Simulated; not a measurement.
## YbPd (Pm-3m): phonon inputs changed

Which inputs matter for the phonons of YbPd (Pm-3m), and which break the run?

Method: DFT PBEsol, scalar-relativistic, plane waves, PAW.

Report form: the programs' logs are mostly left out.

### Step 1. The structure

Symmetry: Pm-3m, No. 221, cubic system. Conventional cell: a = 3.424 Å, b = 3.424 Å, c = 3.424 Å, α = 90.00°, β = 90.00°, γ = 90.00°. Nearest to Yb lie 8 Pd at 2.97 Å. Nearest to Pd lie 8 Yb at 2.97 Å. Farther neighbours are not listed.

### Step 2. Linear response at the zone centre

The cell comes from relaxations at this level that are not shown. The zone centre comes first: it holds the modes that light can see, as far as symmetry allows. No field response is asked, since the mesh shows no gap.

Input file input.yaml:

```yaml
crystal:
  lattice:
    - [3.4243862594, 0.0, 0.0]
    - [0.0, 3.4243862594, 0.0]
    - [0.0, 0.0, 3.4243862594]
  atoms:
    - { symbol: Yb, position: [0.5, 0.5, 0.5] }
    - { symbol: Pd, position: [0.0, 0.0, 0.0] }
kpoints:
  mp_grid: { grid: [12, 12, 12] }
hamiltonian:
  xc: pbesol
scf:
  occupations: { method: methfessel_paxton, width: 0.2 }
output:
  eigenvalues: true
phonons:
  method: dfpt
```

On the command line:

```
> dft run input.yaml --threads 8 --pin off --max-ram 14336MiB --backend cpu --events-out ev --progress --plain --runs-dir out
```

Wall time 8.7 s (8 threads of Arm Neoverse V2, shared host); peak memory 0.86 GiB.

This step gave:

- volume per atom: 20.08 Å³
- gap on the k-mesh: 0 eV
- sum-rule residual before enforcement: 1.38e-5 eV/Å²
- point group: m-3m
- highest optical mode at the zone centre (no LO-TO term): 116.2 cm⁻¹
- lowest optical zone-centre mode: 116.2 cm⁻¹

Patterns of degenerate modes are one choice out of their space. Modes at Γ, with each element's share of the kinetic energy:

| mode | frequency (cm⁻¹) | symmetry | Yb % | Pd % |
| --- | --- | --- | --- | --- |
| 1 | 0.0 | acoustic | 62 | 38 |
| 2 | 0.0 | acoustic | 62 | 38 |
| 3 | 0.0 | acoustic | 62 | 38 |
| 4 | 116.2 | T1u | 38 | 62 |
| 5 | 116.2 | T1u | 38 | 62 |
| 6 | 116.2 | T1u | 38 | 62 |

Displacements in mode 6 (116.2 cm⁻¹), the largest set to 1:
```
Yb1 -0.61  0.00  0.00
Pd2  1.00  0.00  0.00
```

Before it was imposed, the acoustic sum rule was missed by 1.4e-5 eV/Å². Small misses are needed for a sound result but don't prove that mesh and cutoff are converged. The lowest optical mode is real, 116 cm⁻¹.

### Step 3. The dispersion

Stability and thermal properties need the whole zone. Linear response on a 4×4×4 q mesh gives force constants as far as a supercell of that size would.

input.yaml, as its differences from that of step 2:

```diff
@@ -18 +18,8 @@
   method: dfpt
+  qmesh: [4, 4, 4]
+  temperatures: { t_max: 1000, t_step: 50 }
+  qpath:
+    path:
+      - [[0.0, 0.0, 0.0], [0.0, 0.5, 0.0], [0.5, 0.5, 0.0], [0.0, 0.0, 0.0], [0.5, 0.5, 0.5], [0.0, 0.5, 0.0]]
+      - [[0.5, 0.5, 0.5], [0.5, 0.5, 0.0]]
+    npoints: 10
```

Run time: 4.1 min. Hardware: 8 threads; peak memory 2.7 GiB; 31 min of CPU time.

Numbers from this step:

* sum-rule residual before enforcement: 1.31e-5 eV/Å²
* lowest frequency on the path: 0 cm⁻¹
* highest frequency on the path or at a solved wavevector: 129.2 cm⁻¹
* mean frequency: 86.5 cm⁻¹
* Debye temperature (second moment): 169 K
* logarithmic mean frequency: 80.6 cm⁻¹
* lowest mode on the q mesh (acoustic modes at Γ apart): 31.68 cm⁻¹
* zero-point energy per atom: 16.08 meV
* heat capacity at 300 K: 24.55 J/(mol atoms K)
* vibrational entropy at 300 K: 48.84 J/(mol atoms K)

Frequencies (cm⁻¹) solved at each irreducible wavevector; negative means imaginary. Frequencies by wavevector, by row:

| q in reciprocal lattice units | star | mode 1 | mode 2 | mode 3 | mode 4 | mode 5 | mode 6 |
| --- | --- | --- | --- | --- | --- | --- | --- |
| 0 0 0 | 1 | 0 | 0 | 0 | 116.2 | 116.2 | 116.2 |
| 0 0 0.25 | 6 | 40.1 | 40.1 | 66 | 107.7 | 107.7 | 119.4 |
| 0 0 -0.5 | 3 | 64.5 | 64.5 | 90.2 | 94.1 | 94.1 | 125.7 |
| 0 0.25 0.25 | 12 | 31.7 | 51.5 | 90.2 | 100 | 102.6 | 121.3 |
| 0 0.25 -0.5 | 12 | 50.2 | 62.7 | 66.3 | 96.9 | 115 | 128.1 |
| 0 -0.5 -0.5 | 3 | 38.4 | 38.4 | 62.3 | 99 | 129.2 | 129.2 |
| 0.25 0.25 0.25 | 8 | 56.8 | 56.8 | 76 | 107.5 | 113.4 | 113.4 |
| 0.25 0.25 -0.5 | 12 | 51.9 | 67.7 | 89.2 | 93.6 | 112.8 | 125.6 |
| 0.25 -0.5 -0.5 | 6 | 63.2 | 63.2 | 90.7 | 93.9 | 124 | 124 |
| -0.5 -0.5 -0.5 | 1 | 86.2 | 86.2 | 86.2 | 115.1 | 115.1 | 115.1 |

Symmetry leaves 10 wavevectors to solve. The lowest mode among them, the acoustic zeros apart, lies at q = (0, 0.25, 0.25) and is real, 31.7 cm⁻¹.

### Step 4. Test: a typed displacement of 0.3 Å

The change under test: a typed displacement of 0.3 Å. A short step drowns in force noise and a long one picks up anharmonic terms. Against the base run the input also has finite displacements, to which this key belongs, in place of linear response, in the unit cell and a cap on SCF iterations.

input.yaml, the sections that differ from step 3:

```yaml
scf:
  occupations: { method: methfessel_paxton, width: 0.2 }
  max_iter: 50
phonons:
  method: fd
  supercell: [1, 1, 1]
  amplitude: 0.3
# crystal, kpoints, hamiltonian, output: as in step 3
```

Run time: 21 s. Hardware: 8 threads; peak memory 0.58 GiB; 2.5 min of CPU time.

Numbers from this step:

```yaml
sum_rule_residual_before_enforcement: 1.16e-4 eV/Å²
```

Patterns of degenerate modes are one choice out of their space. Modes at Γ, with each element's share of the kinetic energy:

(Unchanged from step 2.)

With finite displacements and a typed displacement of 0.3 Å in place of linear response, the modes at Γ move by less than 0.1 cm⁻¹. The program judged the typed step too long and went on with 0.01875 Å, as its log says.

### Step 5. Test: SCF threshold 1e-07 eV

The change under test: SCF threshold 1e-07 eV. Left out, the threshold of a response run is 1e-10 eV or tighter, since second derivatives need a tighter ground state than energies do; the typed value is looser. Against the base run the input also has a 2×2×2 q mesh.

input.yaml, the sections that differ from step 4:

```yaml
scf:
  occupations: { method: methfessel_paxton, width: 0.2 }
  convergence: { dr2_threshold: 1.0e-07 }
phonons:
  method: dfpt
  qmesh: [2, 2, 2]
  temperatures: { t_max: 1000, t_step: 50 }
  qpath:
    path:
      - [[0.0, 0.0, 0.0], [0.0, 0.5, 0.0], [0.5, 0.5, 0.0], [0.0, 0.0, 0.0], [0.5, 0.5, 0.5], [0.0, 0.5, 0.0]]
      - [[0.5, 0.5, 0.5], [0.5, 0.5, 0.0]]
    npoints: 10
# crystal, kpoints, hamiltonian, output: as in step 4
```

The job ended after 48 s (8 threads; peak memory 1.2 GiB; 5.9 min of CPU time).

Numbers from this step:

- sum-rule residual before enforcement: 0.005320 eV/Å²
- mean frequency: 87 cm⁻¹
- Debye temperature (second moment): 170 K
- logarithmic mean frequency: 81.6 cm⁻¹
- lowest mode on the q mesh (acoustic modes at Γ apart): 38.42 cm⁻¹
- zero-point energy per atom: 16.18 meV
- vibrational entropy at 300 K: 48.55 J/(mol atoms K)

Frequencies (cm⁻¹) solved at each irreducible wavevector; negative means imaginary. Frequencies by wavevector, by row:

| q in reciprocal lattice units | star | mode 1 | mode 2 | mode 3 | mode 4 | mode 5 | mode 6 |
| --- | --- | --- | --- | --- | --- | --- | --- |
| 0 0 0 | 1 | 0 | 0 | 0 | 116.2 | 116.2 | 116.2 |
| 0 0 -0.5 | 3 | 64.5 | 64.5 | 90.2 | 94.1 | 94.1 | 125.7 |
| 0 -0.5 -0.5 | 3 | 38.4 | 38.4 | 62.3 | 99 | 129.2 | 129.2 |
| -0.5 -0.5 -0.5 | 1 | 86.2 | 86.2 | 86.2 | 115.1 | 115.1 | 115.1 |

Patterns of degenerate modes are one choice out of their space. Modes at Γ, with each element's share of the kinetic energy:

(Unchanged from step 2.)

With SCF threshold 1e-07 eV the modes at Γ move by less than 0.1 cm⁻¹.

### Step 6. Test: Gaussian smearing 0.3 eV

The change under test: Gaussian smearing 0.3 eV. Smearing changes how the states near the Fermi level or the gap screen a displacement. Against the base run the input also has a 2×2×2 q mesh.

input.yaml, as its differences from that of step 5:

```diff
@@ -13,4 +13,3 @@
 scf:
-  occupations: { method: methfessel_paxton, width: 0.2 }
-  convergence: { dr2_threshold: 1.0e-07 }
+  occupations: { method: gaussian, width: 0.3 }
 output:
```

The job ended after 41 s (8 threads; peak memory 1.2 GiB; 4.9 min of CPU time).

Numbers from this step:

```
sum-rule residual before enforcement                    : 1.59e-4 eV/Å²
highest frequency on the path or at a solved wavevector : 130.2 cm⁻¹
mean frequency                                          : 88.7 cm⁻¹
Debye temperature (second moment)                       : 173 K
logarithmic mean frequency                              : 83.6 cm⁻¹
highest optical mode at the zone centre (no LO-TO term) : 117.1 cm⁻¹
lowest optical zone-centre mode                         : 117.1 cm⁻¹
lowest mode on the q mesh (acoustic modes at Γ apart)   : 42.88 cm⁻¹
zero-point energy per atom                              : 16.5 meV
heat capacity at 300 K                                  : 24.53 J/(mol atoms K)
vibrational entropy at 300 K                            : 47.93 J/(mol atoms K)
```

Frequencies (cm⁻¹) solved at each irreducible wavevector; negative means imaginary. Frequencies by wavevector, by row:

| q in reciprocal lattice units | star | mode 1 | mode 2 | mode 3 | mode 4 | mode 5 | mode 6 |
| --- | --- | --- | --- | --- | --- | --- | --- |
| 0 0 0 | 1 | 0 | 0 | 0 | 117.1 | 117.1 | 117.1 |
| 0 0 -0.5 | 3 | 65.9 | 65.9 | 92.4 | 95.5 | 95.5 | 128 |
| 0 -0.5 -0.5 | 3 | 42.9 | 42.9 | 64.5 | 99.8 | 129.9 | 129.9 |
| -0.5 -0.5 -0.5 | 1 | 87.1 | 87.1 | 87.1 | 117.1 | 117.1 | 117.1 |

Patterns of degenerate modes are one choice out of their space. The modes at Γ (shares of kinetic energy by element, %):

| mode | frequency (cm⁻¹) | symmetry | Yb % | Pd % |
| --- | --- | --- | --- | --- |
| 1 | 0.0 | acoustic | 62 | 38 |
| 2 | 0.0 | acoustic | 62 | 38 |
| 3 | 0.0 | acoustic | 62 | 38 |
| 4 | 117.1 | T1u | 38 | 62 |
| 5 | 117.1 | T1u | 38 | 62 |
| 6 | 117.1 | T1u | 38 | 62 |

With Gaussian smearing 0.3 eV the modes at Γ move by up to 0.9 cm⁻¹.

### Step 7. Outcome

- highest optical mode at the zone centre (no LO-TO term), base: 116 cm⁻¹
- lowest optical zone-centre mode, base: 116 cm⁻¹
- highest optical mode at the zone centre (no LO-TO term), a typed displacement of 0.3 Å: 116 cm⁻¹
- lowest optical zone-centre mode, a typed displacement of 0.3 Å: 116 cm⁻¹
- highest optical mode at the zone centre (no LO-TO term), SCF threshold 1e-07 eV: 116 cm⁻¹
- lowest optical zone-centre mode, SCF threshold 1e-07 eV: 116 cm⁻¹
- highest optical mode at the zone centre (no LO-TO term), Gaussian smearing 0.3 eV: 117 cm⁻¹
- lowest optical zone-centre mode, Gaussian smearing 0.3 eV: 117 cm⁻¹

What this shows: With finite displacements and a typed displacement of 0.3 Å in place of linear response, the modes at Γ move by less than 0.1 cm⁻¹. The program judged the typed step too long and went on with 0.01875 Å, as its log says. With SCF threshold 1e-07 eV the modes at Γ move by less than 0.1 cm⁻¹. With Gaussian smearing 0.3 eV the modes at Γ move by up to 0.9 cm⁻¹. With no gap, or one that is small against the smearing, the frequencies hang on the k mesh and the smearing, most of all near Kohn anomalies. The phonon runs are without spin polarisation, although Yb often carries a moment. The 4f shell is treated without a U, so valence and screening may be off. Spin-orbit coupling is left out, which can matter for the heavy elements here. These are harmonic frequencies at zero temperature: anharmonic shifts, linewidths and thermal expansion are left out.

[Logs are printed without paths, hosts, clocks, repeated set-up lines and the standing remarks that a program may print on its own settings, such as how far it seeks lower states.]

[Hosts, paths, dates, database ids (printed as entryN), source tags and the programs' standing remarks are cut or masked in the printed files.]
